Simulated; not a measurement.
# The complex V_B-H1 in BP (F-43m) at charge 0, part 2 of 2

One charge state (0) of a complex in BP (F-43m), run in a cell of 64 host atoms with 1 B taken out and 1 H put in.

Plane-wave PAW DFT, r2SCAN; relaxation and single points of a defect supercell.

So far. Step 2 (Relaxation, r2SCAN): Neighbours of the added atoms: H64: P8 1.46, P31 1.95, P53 2.60 Å.

## (3) Single point

Level of this step: plane-wave PAW DFT, r2SCAN; single point of a neutral defect supercell on the structure relaxed with r2SCAN.

Defect states can disperse in a cell of this size, so the energy is taken again at a 2×2×2 shifted mesh, on the relaxed structure. This run also reports how far each state near the gap is spread.

The sampling is now a 2×2×2 shifted mesh.

Input file q0.point/input.yaml:

```yaml
crystal:
  checkpoint: "../q0.relax_smeared.run"
  host: checkpoint
basis:
  ecutwfc: 500
  xc_grid: 2
hamiltonian:
  xc: r2scan
kpoints:
  mp_grid: { grid: [2, 2, 2], shift: [0.5, 0.5, 0.5] }
scf:
  occupations: { method: fermi_dirac, width: 0.01 }
  max_iter: 80
output:
  forces: true
  eigenvalues: true
  charged_corrections:
    epsilon: 9.3
    static_epsilon: 9.45
    defect_position: [0.5, 0.5, 0.5]
  eigenstates: { localisation: true }
  populations: true
  band_densities: [{ bands: [v1, v1] }, { bands: [c1, c1] }]
  write_density: true
  write_potential: true
  volumetric_format: npy
checkpoint:
  read: "../q0.relax_smeared.run"
  write: "../q0.point.run"
  compress: false
  write_wavefunctions: false
  write_every: 100000
```

Command:

```
$ dft run input.yaml --threads 4 --pin off --max-ram 7536MiB --backend cpu --events-out ev --progress --plain --runs-dir out
```

Numbers of over 12 decimals in the logs are rounded to 6 here.

Log:

```text
[...]
crystal.checkpoint: the structure is that of <dir>, a `relax` run, at its step 36: its result, under r2scan at a charge of 0 e; 64 atoms read, 0 with a starting moment; crystal.structure_sha256 for this input is
[...]
Crystal: 64 atoms, lattice volume = 746.836 Å³
Basis set: ecut = 500 eV, 18949 PW (Γ), exchange–correlation on 144×144×144 points (8 copies of the dense FFT grid, shifted against one another)
Bands: 191, of which v1, the nominal top of the filled ones, is band 127 counted from 1 (126 counted from 0)
Symmetry: 1 space group operations
[...]
k-points: 4 of 8 (time reversal used)
[...]
SCF iter   8: F=-29189.330658 eV  HF=-29189.330658 eV  |F-HF|=2.80e-9  |Δ(HF+E_count)|=   1.18e-7  Δρ=1.66e-6  dr2=1.88e-8  dr2_τ=1.28e-9  ethr=3.94e-11  ⟨swp⟩=14.0  Hψ=5907  notcnv=0
SCF 1 converged in 8 iterations: F = -29189.330658 eV  dr2 = 1.88e-8
[...]
SCF converged after 8 iterations
Free energy (F): -29189.330658 eV
[...]
Internal energy: -29189.330322 eV  (E = F + TS)
E sigma→0 (E₀):  -29189.330490 eV
Entropy (-TS):   -0.000335 eV (-0.005 meV/atom)
Fermi energy:    9.391220 eV
[...]
--- Forces (eV/Å), atoms counted from 1 ---
  atom   1  B      0.12845477    -0.02751702     0.02373707
  atom   2  B      0.17318856    -0.00932005     0.00579334
  [... 5 atoms left out ...]
  atom   8  P     -0.10140074     0.07452326    -0.07158593
  [... 22 atoms left out ...]
  atom  31  P     -0.01092200     0.38286921    -0.35853463
  [... 2 atoms left out ...]
  atom  34  B      0.22853144     0.01430306    -0.02008003
  [... 7 atoms left out ...]
  atom  42  B      0.28556038     0.04672362     0.07438560
  [... 3 atoms left out ...]
  atom  46  P     -0.43683240    -0.01299877    -0.25876031
  [... 3 atoms left out ...]
  atom  50  B      0.28324542    -0.08546317    -0.05607824
  [... 2 atoms left out ...]
  atom  53  P     -0.42872490     0.25623801     0.02841372
  [... 4 atoms left out ...]
  atom  58  B      0.15771375     0.05981603    -0.03597113
  atom  59  B      0.16125542     0.03350861    -0.06744235
  [... 4 atoms left out ...]
  atom  64  H      0.19082386    -0.27071342     0.27275589
  max |Σ_I F_I| component: 2.22e-3 eV/Å
--- Band table (eV) ---
[...]
[... further k-points left out ...]
--- Löwdin populations: 64 sites ---
  site symbol       q [e]
     0      B      3.6855
     1      B      3.6905
  [... 5 atoms left out ...]
     7      P      4.3457
  [... 22 atoms left out ...]
    30      P      4.5678
  [... 2 atoms left out ...]
    33      B      3.6882
  [... 7 atoms left out ...]
    41      B      3.6660
  [... 3 atoms left out ...]
    45      P      4.4794
  [... 3 atoms left out ...]
    49      B      3.6660
  [... 2 atoms left out ...]
    52      P      4.4778
  [... 4 atoms left out ...]
    57      B      3.6854
    58      B      3.6855
  [... 4 atoms left out ...]
    63      H      0.9885
  spilling = 0.008525 (of n_electrons = 254.000000)
--- Band densities, each state counted as filled ---
  window                                       electrons  max residual (eV)  cut levels
  bands: [v1, v1]                               2.000000             3.5e-9           0
  bands: [c1, c1]                               2.000000             1.5e-4           0
```

The job ended after 69 s (4 threads of Arm Neoverse V2, shared host; peak memory 3.5 GiB).

The column dr2 measures how far the density is from self-consistency, as an energy; F and HF (Harris–Foulkes) agree once it is small.

Under r2SCAN at a 2×2×2 shifted mesh the largest force component on this structure is 0.44 eV/Å, so it isn't at rest in these settings.

States next to the filling edge at the first k-point, on the run's own zero (eigenstates.tsv). The participation number counts the atoms that a state is spread over, of 64; bands count from 0.

```tsv
spin	band	energy (eV)	occupation	participation	largest share on	share
both	121	7.710	2.00	44.2	B1	0.06
both	122	7.918	2.00	54.9	B28	0.03
both	123	7.965	2.00	22.6	P53	0.09
both	124	8.379	2.00	51.6	P31	0.04
both	125	8.421	2.00	52.1	P53	0.03
both	126	9.338	1.99	15.2	P31	0.20
both	127	9.690	0.00	10.9	P53	0.20
both	128	11.066	0.00	60.9	B2	0.02
both	129	11.067	0.00	60.6	B3	0.02
both	130	11.129	0.00	59.9	P8	0.03
both	131	11.548	0.00	62.9	P48	0.02
```

Under r2SCAN at the first k-point of a 2×2×2 shifted mesh, the highest filled state is spread over 15 of 64 atoms, and the lowest empty one, 0.35 eV above it, is spread over 11 of 64 atoms.

Löwdin populations of the atoms near the centre, and their excess over far atoms of the same element, which can also hold differences between inequivalent host sites (the log counts sites from 0):

```tsv
atom	distance from the centre (Å)	electrons	excess
H64	0.81	0.989	-
P31	1.98	4.568	0.330
P46	2.05	4.479	0.242
P53	2.05	4.478	0.241
P8	2.07	4.346	0.108
B42	3.15	3.666	-0.023
B50	3.16	3.666	-0.023
B34	3.19	3.688	-0.001
```

Smooth density of the highest filled band in the ac plane at fractional y = 0.500, through the centre, with atoms of B and H within 0.45 Å of it.

Ten steps, logarithmic in the rise over the least value, from '_' (0.01 × 1e-2 Å⁻³) to '@' (4.25 × 1e-2 Å⁻³), each cell a mean:
```
****++--::....____::--==::..::::..________::++####
**++==--====::..__::----..__..::......::....==****
==--==++****==....::::::____..::::::::====--::====
::--==**####++::::::::..____..::::::--++**++--..::
..::==**####**====--..______..::----==**##**==..__
__..--==****++**++--..::::......--++==++**++--..__
____..::==++**##++--==++==--::::--****====--::..__
____..--==****++==**####**++++====++++==::::::..__
____..--====----**%%@@@@##********==--::::::::..__
....__..::::..==##@@@@@@##########++::............
::::..______..++##@@@@%%******##**++--______......
..::..______..==**####**--==******++--______..::::
........____..::==**##**--++**##**++::____..::----
............__..==**####****##%%##++::____..::----
____..::::::::..--**####**##%%%%##++::......::::::
____..::::--====--==********####**======--::....__
____....::--****==----====++++++==++**++==--::..__
____..--====++**++--::::::--::::==****++++++--..__
____::==**##++====--....______::==++==**##**==::..
..__::++**##++::::::::________::----==******++--::
--::..--++++==::::::....______..::::--==++++==----
++++--..::--::..........__..........::--========++
****++--__................::::..____..::::--==++**
++##**==..________..::--..----..________..--++****
```
Columns run along a (9.1 Å), rows up along c (9.1 Å). Atoms in or near the plane, at fractional coordinates: B at (0.00, 0.00), B at (0.25, 0.25), B at (0.00, 0.50), B at (0.25, 0.75), B at (0.50, 0.00), B at (0.75, 0.25), B at (0.75, 0.75), H at (0.42, 0.48).

Smooth density of the lowest empty band in the ac plane at fractional y = 0.500, through the centre, with atoms of B and H within 0.45 Å of it.

Values in units of 1e-2 Å⁻³, 13 rows by 16 columns, each cell a mean:
```
1.0 0.6 0.2 0.1 0.1 0.0 0.0 0.0 0.0 0.0 0.0 0.0 0.1 0.2 0.2 0.5
0.3 0.2 0.3 0.5 0.2 0.1 0.1 0.0 0.0 0.1 0.1 0.1 0.5 0.9 0.4 0.1
0.0 0.1 0.6 1.2 0.4 0.3 0.1 0.0 0.0 0.0 0.1 0.2 0.7 1.0 0.5 0.1
0.0 0.0 0.1 0.3 1.0 0.6 0.1 0.2 0.4 0.5 0.2 0.3 0.3 0.2 0.1 0.0
0.0 0.0 0.1 0.2 0.4 0.4 1.1 1.2 1.5 2.8 2.0 0.3 0.2 0.2 0.1 0.0
0.1 0.1 0.1 0.0 0.1 0.8 1.9 1.3 1.1 2.3 2.1 0.6 0.0 0.1 0.1 0.0
0.0 0.0 0.0 0.0 0.0 0.3 0.9 0.5 0.3 0.8 0.9 0.3 0.0 0.0 0.0 0.0
0.0 0.1 0.1 0.0 0.0 0.1 0.2 0.5 1.7 3.4 2.6 0.5 0.0 0.1 0.1 0.0
0.0 0.1 0.1 0.1 0.3 0.3 0.3 0.6 1.4 2.3 1.2 0.4 0.5 0.2 0.1 0.0
0.0 0.0 0.1 0.2 0.3 0.2 0.1 0.1 0.2 0.2 0.2 0.7 0.6 0.4 0.2 0.0
0.1 0.1 0.1 0.3 0.2 0.1 0.0 0.0 0.0 0.0 0.1 0.1 1.2 1.5 0.6 0.1
0.4 0.3 0.1 0.1 0.1 0.1 0.1 0.0 0.0 0.1 0.1 0.1 0.5 0.6 0.3 0.4
0.6 0.4 0.2 0.0 0.0 0.0 0.0 0.1 0.0 0.0 0.0 0.0 0.1 0.1 0.4 1.2
```
Columns run along a (9.1 Å), rows up along c (9.1 Å). Atoms in or near the plane, at fractional coordinates: B at (0.00, 0.00), B at (0.25, 0.25), B at (0.00, 0.50), B at (0.25, 0.75), B at (0.50, 0.00), B at (0.75, 0.25), B at (0.75, 0.75), H at (0.42, 0.48).

Electrostatic potential energy in the ac plane at fractional y = 0.500, through the centre, with atoms of B and H within 0.45 Å of it. With pseudopotentials it is smooth inside the atoms' cores, unlike the true potential.

Ten even steps from '0' (-47 eV) to '9' (12 eV), each cell a mean:
```
0489999999840169999999971
6899999999986789999999987
9999999999999999999999999
9999988899999999998899999
9999852589999999973379999
9999710179999999850048999
9999730389999999961158999
9999876799999999986689999
9999999999999999999999999
8899999999999999999999998
3689999999999999999999984
0289999998689999999999960
0489999998469999999999972
6899999999899999999999987
9999999999999999999999999
9999988899999999998899999
9999853689999999973369999
9999710279999999950048999
9999720389999999961158999
9999875789999999986689999
9999999999999999999999999
8899999999988899999999998
3689999999863479999999984
0389999999830059999999960
```
Columns run along a (9.1 Å; values clipped at the 3rd and 97th percentile), rows up along c (9.1 Å). Atoms in or near the plane, at fractional coordinates: B at (0.00, 0.00), B at (0.25, 0.25), B at (0.00, 0.50), B at (0.25, 0.75), B at (0.50, 0.00), B at (0.75, 0.25), B at (0.75, 0.75), H at (0.42, 0.48).

From the caveats of place-levels on the r2SCAN run of this state at a 2×2×2 shifted mesh, each cut to its opening words:

- charge 0: its sublattices stand up to 0.0031 Å off the host's, which by the two runs' forces adds about +0.01 eV to its energy against the host's, and moves the band [...]
- charge 0: its displacements don't fall off away from the defect: farther atoms stand 0.012 Å off the host's places

## (4) Outcome

```
charge                                                                 : 0
total moment                                                           : none, the run has no spin polarisation
energy over the lowest state of this charge, uncorrected               : 0.09 eV
energy gained in the first finished relaxation of this state as set up : 2.16 eV, from the start as set up
largest displacement from the places given at the start                : 0.47 Å
atoms nearest to the centre                                            : H 0.81, P 1.98, P 2.05, P 2.05, P 2.07, B 3.15, B 3.16, B 3.19 Å
highest filled state at the first k-point                              : spread over 15 of 64 atoms
lowest empty state at the first k-point                                : 0.35 eV above it, spread over 11 of 64 atoms
```

What this shows: At charge 0 the cell relaxes by 2.16 eV from its start (a figure that depends in part on that start) in its first finished relaxation; after the last one (r2SCAN) atoms stand up to 0.47 Å from the places given at the start; at the first k-point the highest filled state is spread over 15 of 64 atoms and the lowest empty one lies 0.35 eV above it. place-levels (r2SCAN) holds charge 0 at 2 μB (lowest) and 0 μB (0.09 eV over the lowest), and puts (0/−2) at 0.97 eV above the valence top, with a gap of 1.41 eV. Another run of this charge, with another spin or start, lies 0.09 eV lower under r2SCAN at a 2×2×2 shifted mesh, a margin that sampling or further relaxation can turn. The energy fell by 2.164 eV from the randomly displaced start; against the sites as typed, H64 ends farthest off, by 0.47 Å, once the mean shift is taken out. Limits: r2SCAN makes the gap too small and tends to spread out bound carriers; force components of up to 0.44 eV/Å remain in a run at the final settings.

[Logs are printed without paths, hosts, clocks, repeated set-up lines and the standing remarks that a program may print on its own settings, such as how far it seeks lower states.]

[Hosts, paths, dates, database ids (printed as entryN), source tags and the programs' standing remarks are cut or masked in the printed files.]

[A defect's name tells the site on which it was built; relaxed atoms can leave that site.]

[For some hosts the program warned that the k-mesh of the response run may be too coarse for force constants and the static dielectric constant; such warnings are not shown here.]
